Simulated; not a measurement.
# Bands by layer and vacuum level of monolayer T-SnSe2, strain +3 %, part 3 of 3

Wanted: the bands by layer, the work function or ionisation potential, and valence spectra of monolayer T-SnSe2, strain +3 %. Spin–orbit coupling is left out of the bands unless a step names it.

DFT, PBEsol, plane-wave PAW, scalar-relativistic; PAW set soft_1.

So far, gap on the k-mesh (eV): step 2 (the crystal that the slab is cut from) 0.647.

### Step 4. Layer-resolved bands, DOS and potential (continued)

Shapes are the site's partial DOS without matrix elements, which overweights lines from ligand s bands. Intensity against emission energy less the core level's binding energy, zero at the valence-band maximum; read off at these points; values in % of the unpolarised maximum:

| emission energy less the core level's binding energy (eV) | Se K-beta valence | Se K-beta valence, E along x | Se K-beta valence, E along y | Se K-beta valence, E along z | Se L3-N1 |
| --- | --- | --- | --- | --- | --- |
| -22.0 | 0.820 | 0.808 | 0.808 | 0.845 | 1.41 |
| -21.0 | 0.939 | 0.927 | 0.927 | 0.964 | 1.80 |
| -20.0 | 0.995 | 0.980 | 0.980 | 1.02 | 2.07 |
| -19.0 | 1.04 | 1.02 | 1.02 | 1.07 | 2.49 |
| -18.0 | 1.13 | 1.10 | 1.10 | 1.17 | 3.25 |
| -17.0 | 1.27 | 1.24 | 1.24 | 1.33 | 4.57 |
| -16.0 | 1.48 | 1.44 | 1.44 | 1.57 | 7.01 |
| -15.0 | 1.79 | 1.73 | 1.73 | 1.92 | 12.1 |
| -14.0 | 2.26 | 2.15 | 2.15 | 2.47 | 25.1 |
| -13.0 | 2.86 | 2.72 | 2.72 | 3.13 | 55.6 |
| -12.0 | 3.42 | 3.33 | 3.33 | 3.61 | 95.7 |
| -11.0 | 4.00 | 4.02 | 4.02 | 3.98 | 78.4 |
| -10.0 | 5.01 | 5.16 | 5.16 | 4.70 | 32.9 |
| -9.0 | 6.96 | 7.36 | 7.36 | 6.16 | 15.5 |
| -8.0 | 10.7 | 11.6 | 11.6 | 8.91 | 10.2 |
| -7.0 | 16.6 | 17.9 | 17.9 | 13.9 | 11.0 |
| -6.0 | 22.1 | 22.6 | 22.6 | 20.9 | 13.1 |
| -5.0 | 29.2 | 29.7 | 29.7 | 28.3 | 9.76 |
| -4.0 | 44.7 | 46.5 | 46.5 | 41.0 | 7.27 |
| -3.0 | 64.9 | 66.4 | 66.4 | 61.9 | 7.33 |
| -2.0 | 83.3 | 81.4 | 81.4 | 87.1 | 6.49 |
| -1.0 | 98.5 | 89.5 | 89.5 | 117 | 3.98 |
| -0.7 | 99.9 | 88.9 | 88.9 | 122 | 3.41 |
| -0.6 | 99.5 | 88.0 | 88.0 | 122 | 3.23 |
| 0.0 | 85.4 | 74.4 | 74.4 | 107 | 2.24 |
| 1.0 | 44.6 | 39.3 | 39.3 | 55.1 | 1.30 |

Sums over each group's atoms; left-over states aren't shared out by site. Site centres, by row:

| group | element | shell | occupied states | centre of occupied part (eV) | centre up to the window's top (eV) |
| --- | --- | --- | --- | --- | --- |
| layer 1 | Se | 4s | 1.841 | -10.99 | -9.878 |
| layer 1 | Se | 4p | 4.414 | -1.911 | -0.4826 |
| layer 2 | Sn | 5s | 1.308 | -7.269 | -4.212 |
| layer 2 | Sn | 5p | 2.063 | -4.803 | 1.352 |
| layer 2 | Sn | 4d | 9.998 | -20.85 | -20.85 |
| layer 3 | Se | 4s | 1.841 | -10.99 | -9.878 |
| layer 3 | Se | 4p | 4.414 | -1.911 | -0.4826 |

The spectra weight each projected shell by its atomic cross section (Dirac–Hartree–Slater) and angular factor, for unpolarised light with the analyser at 54.7° from the beam. Broadening, on top of any smearing of the DOS itself: a Gaussian of 0.6 eV and a Lorentzian of 0.2 eV plus 0.08 times the binding energy (full widths), Fermi edge at 300 K. Each atom is damped by exp[−depth/(λ cos θ)], θ = 60° from the normal, λ from the universal curve. Curves are cut 10 eV under the photon energy, above any shell that the free atom's threshold puts out of reach, or at the lower edge of the window: 10.4 eV at 21.2 eV, 22.9 eV at 40.8 eV, 22.9 eV at 1486.7 eV, 22.9 eV at 5950 eV and 22.9 eV at 9251.7 eV. Dipole terms alone, which is rough above 3 keV; no background, satellites or final-state effects.

Share of each shell in the spectrum's area (%), by photon energy:

| shell | 21.2 eV | 40.8 eV | 1486.7 eV | 5950 eV | 9251.7 eV |
| --- | --- | --- | --- | --- | --- |
| Se 4s | 0.0 | 2.5 | 8.5 | 24.4 | 33.4 |
| Se 4p | 94.8 | 11.8 | 13.1 | 16.8 | 16.4 |
| Sn 5s | 0.1 | 0.5 | 1.7 | 5.9 | 8.8 |
| Sn 5p | 5.1 | 1.2 | 1.6 | 3.6 | 4.2 |
| Sn 4d | 0.0 | 84.0 | 75.1 | 49.3 | 37.2 |

Cross sections used, in Mb an electron:

| shell | 21.2 eV | 40.8 eV | 1486.7 eV | 5950 eV | 9251.7 eV |
| --- | --- | --- | --- | --- | --- |
| Se 4s | - | 0.075 | 0.0011 | 6.6e-5 | 2.4e-5 |
| Se 4p | 2.0 | 0.14 | 6.9e-4 | 1.9e-5 | 4.9e-6 |
| Sn 5s | 0.0091 | 0.048 | 6.1e-4 | 4.4e-5 | 1.8e-5 |
| Sn 5p | 0.64 | 0.081 | 3.7e-4 | 1.7e-5 | 5.4e-6 |
| Sn 4d | - | 1.2 | 0.0037 | 5.0e-5 | 1.0e-5 |

Regions along c: top from 10.2 to 14.6 Å, middle from 8.4 to 9.6 Å.

States with weight above 0.08 nearest the zero at K of the zone, within the window kept, -7.0 to 5.7 eV (levels that the program groups as degenerate share a row):

| E (eV) | weight, total | weight, top | weight, middle |
| --- | --- | --- | --- |
| -7.01 | 1.00 | 0.13 | 0.41 |
| -3.43 | 2.00 | 0.50 | 0.54 |
| -2.99 | 1.00 | 0.33 | 0.07 |
| -0.55 | 2.00 | 0.67 | 0.26 |
| 2.03 | 1.00 | 0.34 | 0.19 |
| 5.59 | 2.00 | 0.50 | 0.67 |

States with weight above 0.08 nearest the zero at Γ of the zone, within the window kept, -7.0 to 5.7 eV (levels that the program groups as degenerate share a row):

| E (eV) | weight, total | weight, top | weight, middle |
| --- | --- | --- | --- |
| -5.26 | 1.00 | 0.25 | 0.34 |
| -0.68 | 1.00 | 0.31 | 0.13 |
| -0.53 | 2.00 | 0.60 | 0.29 |
| -0.13 | 2.00 | 0.67 | 0.20 |
| 1.40 | 1.00 | 0.22 | 0.22 |
| 2.83 | 1.00 | 0.23 | 0.17 |
| 4.48 | 2.00 | 0.34 | 0.81 |

States with weight above 0.08 nearest the zero at M of the zone, within the window kept, -7.0 to 5.7 eV (levels that the program groups as degenerate share a row):

| E (eV) | weight, total | weight, top | weight, middle |
| --- | --- | --- | --- |
| -6.86 | 1.00 | 0.16 | 0.37 |
| -4.09 | 1.00 | 0.28 | 0.20 |
| -2.23 | 1.00 | 0.24 | 0.24 |
| -1.96 | 1.00 | 0.29 | 0.22 |
| -0.42 | 1.00 | 0.31 | 0.17 |
| -0.24 | 1.00 | 0.38 | 0.04 |
| 0.88 | 1.00 | 0.29 | 0.23 |
| 4.10 | 1.00 | 0.27 | 0.14 |

The largest force component on a free atom is 0.045 eV/Å, a little over the usual target of 0.03 eV/Å.

### Step 5. Results

| Item | Value |
| --- | --- |
| ionisation potential | 6.27 eV |
| electron affinity (Kohn–Sham) | 5.40 eV |

What this shows: The valence top of monolayer T-SnSe2, strain +3 % lies 6.27 eV below the vacuum and the lowest empty level 5.40 eV. The gap on the path is indirect, from a point between Γ and M to M. The scalar-relativistic gap is 0.23 eV wider than in the crystal as given, the usual direction, since the bands that disperse along the stacking narrow in few sheets; relaxation of the sheet may add to it. At 21.2 eV the valence spectrum has its highest listed peaks within 9.95 eV at 0.4 eV (Se 4p) and 2.1 eV (Se 4p). At 1486.7 eV the valence spectrum has its highest listed peaks within 13 eV at 0.4 eV (Se 4p), 2.1 eV (Se 4p) and 11.7 eV (Se 4s), and the deeper Sn 4d line at 20.9 eV is higher still (without the spin–orbit splitting that a measurement shows). The shell named is the one with most of the intensity, cross sections included, not always the one with most states there. In the main run, from 1486.7 eV towards hard X-rays the Se 4s share grows by 25 points, as its cross section falls more slowly with photon energy than those of the shells it gains on. The strain counts from the parent's lattice, not from this functional's own. Semilocal functionals put filled localised shells such as Sn 4d too near the top of the filled states. Spin–orbit coupling is left out, which matters for the heavy atoms here. The affinity uses the Kohn–Sham gap, which is too small, so the true affinity is lower and the true ionisation potential usually higher.

Run times and hardware (SnSe2, 3 atoms, cutoff 420 eV), all on 4 threads of AMD EPYC 7B13 (Zen 3), shared host:

| run | level | k-mesh | dense mesh | wall time |
| --- | --- | --- | --- | --- |
| SCF and DOS | PBEsol | 12×12×6 | 12×12×8 | 5.3 s |
| relaxation of atoms | PBEsol+D3(BJ) | 6×6×1 | – | 2.2 s |
| SCF, states at listed k-points and DOS | PBEsol | 12×12×1 | – | 4.4 s |

[Hosts, paths, dates, database ids (printed as entryN), source tags and the programs' standing remarks are cut or masked in the printed files.]

[Maps of the electrostatic potential energy from the program leave out the sawtooth potential of an applied field or a dipole correction, so their vacuum need not be flat; work functions include it.]
